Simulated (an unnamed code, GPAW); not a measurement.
# RbS3Br (model structure): optical spectrum from first principles, part 3 of 3

Wanted: where RbS3Br (model structure) starts to absorb, how strongly, and its refractive index. The structure is a model built here, which may or may not match a known phase. It was built so: All Cl replaced by Br and O replaced by S in the R3m structure of RbClO3. The cell is first relaxed with the unnamed code.

GPAW 26.7.0; DFT, PBE, plane-wave PAW (GPAW data sets), scalar-relativistic, RPA, optical limit.

So far. Step 3 (Ground state): There is a gap, 1.54 eV on this mesh (points off the mesh can give less), so no carriers' term is needed.

## 5. Dielectric function, RPA

Local fields let the induced charge screen the field inside the cell, which as a rule lowers ε, most along directions where the density is uneven.

This step: DFT, PBE, plane-wave PAW (GPAW data sets), scalar-relativistic, RPA, optical limit (GPAW 26.7.0).

Contents of df.py:

```python
from gpaw.response.df import DielectricFunction

df = DielectricFunction('full.gpw', frequencies={'type': 'nonlinear', 'domega0': 0.03, 'omega2': 8},
                        ecut=50,
                        eta=0.1,
                        nbands=73,
                        txt='df.txt')
for direction in ['x', 'z']:
    df.get_dielectric_function(xc='RPA', direction=direction, filename=f'df_{direction}.csv')
```

Run with:

```bash
OMP_NUM_THREADS=1 python df.py
```

Numbers of over 12 decimals in the logs are rounded to 6 here.

What it wrote:

```text
Using integrator: PointIntegrator
NonLinearFrequencyDescriptor(from 0.000 to 51.018 eV, 468 points)
Nonperiodic BCs:  [False False False]
Using integrator: PointIntegrator
NonLinearFrequencyDescriptor(from 0.000 to 51.018 eV, 468 points)
Nonperiodic BCs:  [False False False]

Calculating chi0 body with:
    Ground state adapter containing:
    Number of spins: 1
    Number of kpoints: 216
    Number of irreducible kpoints: 32
    Number of completely occupied states: 17
    Number of partially occupied states: 17

    Linear response parametrization:
    q_c: [0.0, 0.0, 0.0]
    Number of frequency points: 468
    Planewave cutoff: 50.0
    Number of bands: 73
    Number of planewaves: 143
    Broadening (eta): 0.1

Integrating chi0 body.

Symmetries of q_c:
    Direct symmetries (Uq -> q): 6
    Indirect symmetries (TUq -> q): 6
In total 12 allowed symmetries.

32 groups of equivalent kpoints. 85.185185% reduction.

Integral kind: spectral function

Calculating chi0 optical extensions with:
    Ground state adapter containing:
    Number of spins: 1
    Number of kpoints: 216
    Number of irreducible kpoints: 32
    Number of completely occupied states: 17
    Number of partially occupied states: 17

    Linear response parametrization:
    Number of frequency points: 468
    Planewave cutoff: 50.0
    Number of bands: 73
    Number of planewaves: 143
    Broadening (eta): 0.1
Integrating chi0 head and wings.

Symmetries of q_c:
    Direct symmetries (Uq -> q): 6
    Indirect symmetries (TUq -> q): 6
In total 12 allowed symmetries.

32 groups of equivalent kpoints. 85.185185% reduction.

Integral kind: spectral function wings
```

Numbers from this step:

| Quantity | Value |
| --- | --- |
| electronic dielectric constant ε∞, mean over x, y and z (by symmetry where fewer were run) | 3.629 |
| main peak of Im epsilon, first axis | 3.792 eV |
| centre of weight of the strongest loss peak in the window | 4.573 eV |

Some rows of df_x.csv (energy; Re and Im without local fields; Re and Im with them):

```text
0.000000, 5.479724, 0.000000, 4.215492, -0.000000
0.555532, 5.571866, 0.034666, 4.287046, 0.027006
1.143969, 5.931134, 0.097590, 4.569834, 0.077751
1.768324, 6.959703, 0.698544, 5.400181, 0.601456
2.431988, 7.515662, 3.017092, 5.626187, 2.488960
3.138794, 8.679896, 4.670804, 5.991381, 3.683701
3.893091, -1.664653, 6.581134, -1.350582, 6.647905
4.699832, 2.730834, 0.545392, 0.536280, 0.333390
5.564682, 5.040925, 9.007525, 2.244239, 0.557499
6.494155, 3.378622, 4.680574, 2.712828, 1.859323
7.495775, 2.549201, 3.029634, 1.519428, 2.266038
8.578281, -0.850589, 2.483474, 2.186801, 1.388685
9.751884, -0.573665, 2.032954, 1.226947, 2.490420
11.028587, -0.263919, 1.613457, 0.993670, 1.859924
12.422601, 0.375704, 1.228655, 0.709162, 1.518056
13.950874, 0.084001, 0.881074, 0.359304, 1.360156
15.633783, 0.685042, 0.816893, 0.425284, 0.806649
17.496047, 0.358148, 1.362458, 0.626020, 0.675783
19.567954, -0.046262, 0.624532, 0.593257, 0.629045
```

The Im ε has structure finer than the step of the table below, so its rows give means over 0.5 eV, whole bins alone (the curve runs from 0 to 19.9 eV). Peaks (eV: height): E ∥ x 3.81: 7.24, 7.50: 2.27, 9.75: 2.49; E ∥ z 3.59: 0.720, 7.15: 3.34, 9.42: 1.78, 10.81: 1.78, 16.34: 1.40.

Values under the direct gap are tails of Lorentzian lines. Table of Im ε by photon energy; means over each step:

| photon energy (eV) | E ∥ x | E ∥ z |
| --- | --- | --- |
| 0.5 | 0.0244 | 0.00368 |
| 1.0 | 0.0626 | 0.00913 |
| 1.5 | 0.228 | 0.0395 |
| 2.0 | 0.915 | 0.102 |
| 2.5 | 2.25 | 0.147 |
| 3.0 | 3.52 | 0.351 |
| 3.5 | 6.51 | 0.642 |
| 4.0 | 4.68 | 0.305 |
| 4.5 | 0.743 | 0.200 |
| 5.0 | 0.277 | 0.257 |
| 5.5 | 0.496 | 0.337 |
| 6.0 | 0.971 | 0.720 |
| 6.5 | 1.87 | 1.57 |
| 7.0 | 2.01 | 2.81 |
| 7.5 | 1.89 | 2.33 |
| 8.0 | 1.48 | 1.82 |
| 8.5 | 1.38 | 1.39 |
| 9.0 | 2.02 | 1.48 |
| 9.5 | 2.27 | 1.61 |
| 10.0 | 2.02 | 1.22 |
| 10.5 | 1.77 | 1.49 |
| 11.0 | 1.89 | 1.66 |
| 11.5 | 1.73 | 1.35 |
| 12.0 | 1.71 | 1.27 |
| 12.5 | 1.59 | 1.16 |
| 13.0 | 1.55 | 0.939 |
| 13.5 | 1.32 | 0.923 |
| 14.0 | 1.32 | 0.867 |
| 14.5 | 1.12 | 0.977 |
| 15.0 | 0.911 | 1.04 |
| 15.5 | 0.798 | 1.21 |
| 16.0 | 0.714 | 1.32 |
| 16.5 | 0.673 | 1.30 |
| 17.0 | 0.695 | 1.22 |
| 17.5 | 0.690 | 1.05 |
| 18.0 | 0.767 | 1.00 |
| 18.5 | 0.707 | 0.978 |
| 19.0 | 0.689 | 0.903 |
| 19.5 | 0.622 | 0.790 |

Table of Re ε by photon energy:

| photon energy (eV) | E ∥ x | E ∥ z |
| --- | --- | --- |
| 0.0 | 4.22 | 2.46 |
| 0.5 | 4.27 | 2.47 |
| 1.0 | 4.47 | 2.49 |
| 1.5 | 4.97 | 2.57 |
| 2.0 | 5.30 | 2.54 |
| 2.5 | 5.37 | 2.75 |
| 3.0 | 5.33 | 2.70 |
| 3.5 | 3.16 | 2.57 |
| 4.0 | -2.27 | 2.34 |
| 4.5 | -0.263 | 2.66 |
| 5.0 | 1.32 | 2.69 |
| 5.5 | 2.19 | 3.12 |
| 6.0 | 2.82 | 3.55 |
| 6.5 | 2.71 | 3.42 |
| 7.0 | 1.91 | 3.21 |
| 7.5 | 1.50 | 1.92 |
| 8.0 | 1.65 | 1.08 |
| 8.5 | 2.07 | 1.57 |
| 9.0 | 1.84 | 1.75 |
| 9.5 | 1.81 | 1.27 |
| 10.0 | 0.814 | 1.58 |
| 10.5 | 1.22 | 1.64 |
| 11.0 | 1.01 | 1.17 |
| 11.5 | 0.720 | 1.08 |
| 12.0 | 0.794 | 0.878 |
| 12.5 | 0.756 | 0.893 |
| 13.0 | 0.412 | 0.932 |
| 13.5 | 0.496 | 1.06 |
| 14.0 | 0.342 | 1.15 |
| 14.5 | 0.317 | 1.24 |
| 15.0 | 0.263 | 1.22 |
| 15.5 | 0.433 | 1.26 |
| 16.0 | 0.440 | 1.04 |
| 16.5 | 0.568 | 0.798 |
| 17.0 | 0.616 | 0.739 |
| 17.5 | 0.627 | 0.597 |
| 18.0 | 0.620 | 0.679 |
| 18.5 | 0.581 | 0.657 |
| 19.0 | 0.481 | 0.519 |
| 19.5 | 0.582 | 0.590 |

The reflectivity at normal incidence has structure finer than the step of the table below, so its rows give means over 0.5 eV, whole bins alone (the curve runs from 0 to 19.9 eV). Peaks (eV: height): E ∥ x 4.33: 44.7, 7.50: 12.2, 9.82: 14.6; E ∥ z 3.38: 6.82, 7.15: 17.3, 9.48: 9.42, 10.81: 9.41, 16.34: 8.18.

Table of reflectivity at normal incidence by photon energy; means over each step:

| photon energy (eV) | E ∥ x (%) | E ∥ z (%) |
| --- | --- | --- |
| 0.5 | 12.1 | 4.92 |
| 1.0 | 12.8 | 5.05 |
| 1.5 | 14.6 | 5.36 |
| 2.0 | 16.6 | 5.38 |
| 2.5 | 18.9 | 6.12 |
| 3.0 | 21.6 | 6.24 |
| 3.5 | 29.1 | 6.09 |
| 4.0 | 41.5 | 4.55 |
| 4.5 | 26.9 | 5.83 |
| 5.0 | 1.16 | 6.16 |
| 5.5 | 4.17 | 7.83 |
| 6.0 | 7.69 | 10.1 |
| 6.5 | 10.6 | 11.9 |
| 7.0 | 10.4 | 15.7 |
| 7.5 | 9.89 | 12.4 |
| 8.0 | 7.24 | 9.87 |
| 8.5 | 7.16 | 6.69 |
| 9.0 | 10.6 | 7.27 |
| 9.5 | 12.2 | 8.42 |
| 10.0 | 12.3 | 5.68 |
| 10.5 | 9.76 | 7.33 |
| 11.0 | 11.0 | 9.07 |
| 11.5 | 11.2 | 7.15 |
| 12.0 | 11.1 | 6.84 |
| 12.5 | 10.8 | 6.24 |
| 13.0 | 12.4 | 4.42 |
| 13.5 | 10.5 | 3.96 |
| 14.0 | 11.9 | 3.50 |
| 14.5 | 11.7 | 4.13 |
| 15.0 | 10.8 | 4.51 |
| 15.5 | 7.88 | 5.71 |
| 16.0 | 6.82 | 6.90 |
| 16.5 | 5.06 | 7.71 |
| 17.0 | 4.70 | 7.77 |
| 17.5 | 4.40 | 7.14 |
| 18.0 | 5.22 | 6.46 |
| 18.5 | 5.14 | 6.60 |
| 19.0 | 5.77 | 7.03 |
| 19.5 | 4.66 | 5.69 |

The loss function −Im 1/ε at q → 0 has structure finer than the step of the table below, so its rows give means over 1 eV, whole bins alone (the curve runs from 0 to 19.9 eV). Peaks (eV: height): E ∥ x 4.6: 2.17, 15.1: 1.06, 19.1: 0.999; E ∥ z 8.0: 0.419, 9.7: 0.450, 12.7: 0.566, 19.3: 0.858.

Values under the direct gap are tails of Lorentzian lines. Loss function −Im 1/ε at q → 0 against energy loss; means over each step:

| energy loss (eV) | E ∥ x | E ∥ z |
| --- | --- | --- |
| 1 | 0.00335 | 0.00166 |
| 2 | 0.0312 | 0.0125 |
| 3 | 0.0801 | 0.0495 |
| 4 | 0.296 | 0.0611 |
| 5 | 0.483 | 0.0330 |
| 6 | 0.120 | 0.0598 |
| 7 | 0.243 | 0.176 |
| 8 | 0.305 | 0.337 |
| 9 | 0.247 | 0.303 |
| 10 | 0.377 | 0.348 |
| 11 | 0.416 | 0.398 |
| 12 | 0.501 | 0.486 |
| 13 | 0.598 | 0.514 |
| 14 | 0.716 | 0.421 |
| 15 | 0.963 | 0.392 |
| 16 | 0.967 | 0.464 |
| 17 | 0.820 | 0.619 |
| 18 | 0.802 | 0.698 |
| 19 | 0.902 | 0.801 |

The Im ε, E ∥ x has structure finer than the step of the table below, so its rows give means over 1 eV, whole bins alone (the curve runs from 0 to 19.9 eV). Peaks (eV: height): without local fields 3.4: 8.97, 5.6: 9.33, 6.6: 5.21, 7.8: 6.36, 9.3: 3.20; with local fields 3.8: 7.24, 7.5: 2.27, 9.8: 2.49.

Values under the direct gap are tails of Lorentzian lines. Table of Im ε, E ∥ x by photon energy; means over each step:

| photon energy (eV) | without local fields | with local fields |
| --- | --- | --- |
| 1 | 0.0891 | 0.0713 |
| 2 | 1.27 | 1.07 |
| 3 | 5.03 | 3.93 |
| 4 | 4.75 | 4.29 |
| 5 | 1.62 | 0.343 |
| 6 | 4.50 | 1.06 |
| 7 | 4.03 | 2.01 |
| 8 | 4.43 | 1.50 |
| 9 | 2.53 | 1.91 |
| 10 | 2.06 | 2.05 |
| 11 | 1.64 | 1.86 |
| 12 | 1.17 | 1.65 |
| 13 | 1.16 | 1.51 |
| 14 | 0.806 | 1.28 |
| 15 | 0.654 | 0.925 |
| 16 | 0.892 | 0.724 |
| 17 | 1.26 | 0.690 |
| 18 | 1.08 | 0.732 |
| 19 | 0.693 | 0.673 |

Optical constants at common wavelengths, from n + ik = √ε:

| wavelength (nm) | n x | k x | R (%) x | 1/α x | n z | k z | R (%) z | 1/α z |
| --- | --- | --- | --- | --- | --- | --- | --- | --- |
| 1064 | 2.14 | 0.019 | 13.2 | 4.5 µm | 1.58 | 0.004 | 5.1 | 23 µm |
| 800 | 2.25 | 0.047 | 14.8 | 1.3 µm | 1.61 | 0.011 | 5.4 | 5.9 µm |
| 633 | 2.33 | 0.224 | 16.3 | 225 nm | 1.60 | 0.041 | 5.3 | 1.2 µm |
| 532 | 2.52 | 0.395 | 19.7 | 107 nm | 1.63 | 0.019 | 5.7 | 2.2 µm |
| 450 | 2.44 | 0.524 | 19.4 | 68 nm | 1.66 | 0.101 | 6.4 | 354 nm |
| 308 | 1.08 | 1.836 | 43.9 | 13 nm | 1.54 | 0.077 | 4.6 | 320 nm |
| 193 | 1.73 | 0.506 | 10.2 | 30 nm | 1.93 | 0.415 | 11.8 | 37 nm |

Below the direct gap, k and the depth come from the tails of the Lorentzian lines, not from transitions.

Rows near the edge hang on the gap, which this functional as a rule makes too small, and phonon-assisted absorption is left out.

At 1064 nm the birefringence n(z) − n(x) is -0.557: the crystal is uniaxial negative at this level.

## 6. What came out

```yaml
electronic_dielectric_constant_eps_infinity_mean_over_x_y_and_z_by_symmetry_where_fewer_were_run_rpa: 3.63
main_peak_of_im_epsilon_first_axis: 3.79 eV
centre_of_weight_of_the_strongest_loss_peak_in_the_window_first_axis: 4.57 eV
```

What this shows: At this level (PBE, RPA) RbS3Br has a mean ε∞ = 3.63 and n = 2.09 at 1550 nm (E ∥ x), and Im ε peaks at 3.8 eV (E ∥ x). The cell grew by 6.9 % in volume. On the mesh the gap is 1.54 eV and the least direct gap 1.64 eV, so on this mesh the band edges lie at different points. Local fields change the static value along x from 5.48 to 4.22 (-23 %). Distinct maxima of Im ε, read by a parabola through the highest points, lie at 3.43 eV (6.8), 3.79 eV (7.3), 7.47 eV (2.3) and 9.72 eV (2.5) for E ∥ x. The static values by axis are 4.22 (x), 2.46 (z). At 1064 nm the birefringence n(z) − n(x) is -0.557: the crystal is uniaxial negative at this level. Excitons and phonon-assisted transitions are missing; PBE gaps are as a rule too small, which pulls the onset down and ε∞ up. The sum runs over mesh points, so small or evenly spaced maxima can still be ripples of the mesh. Besides steps told in other documents, this task had 1 run with a known fault of program or setting; those not told in a step above aren't shown.

[Machine, clock and banner lines and Python warnings are left out of the logs.]

[Logs are printed without paths, hosts, clocks, repeated set-up lines and the standing remarks that a program may print on its own settings, such as how far it seeks lower states.]

[Hosts, paths, dates, database ids (printed as entryN), source tags and the programs' standing remarks are cut or masked in the printed files.]
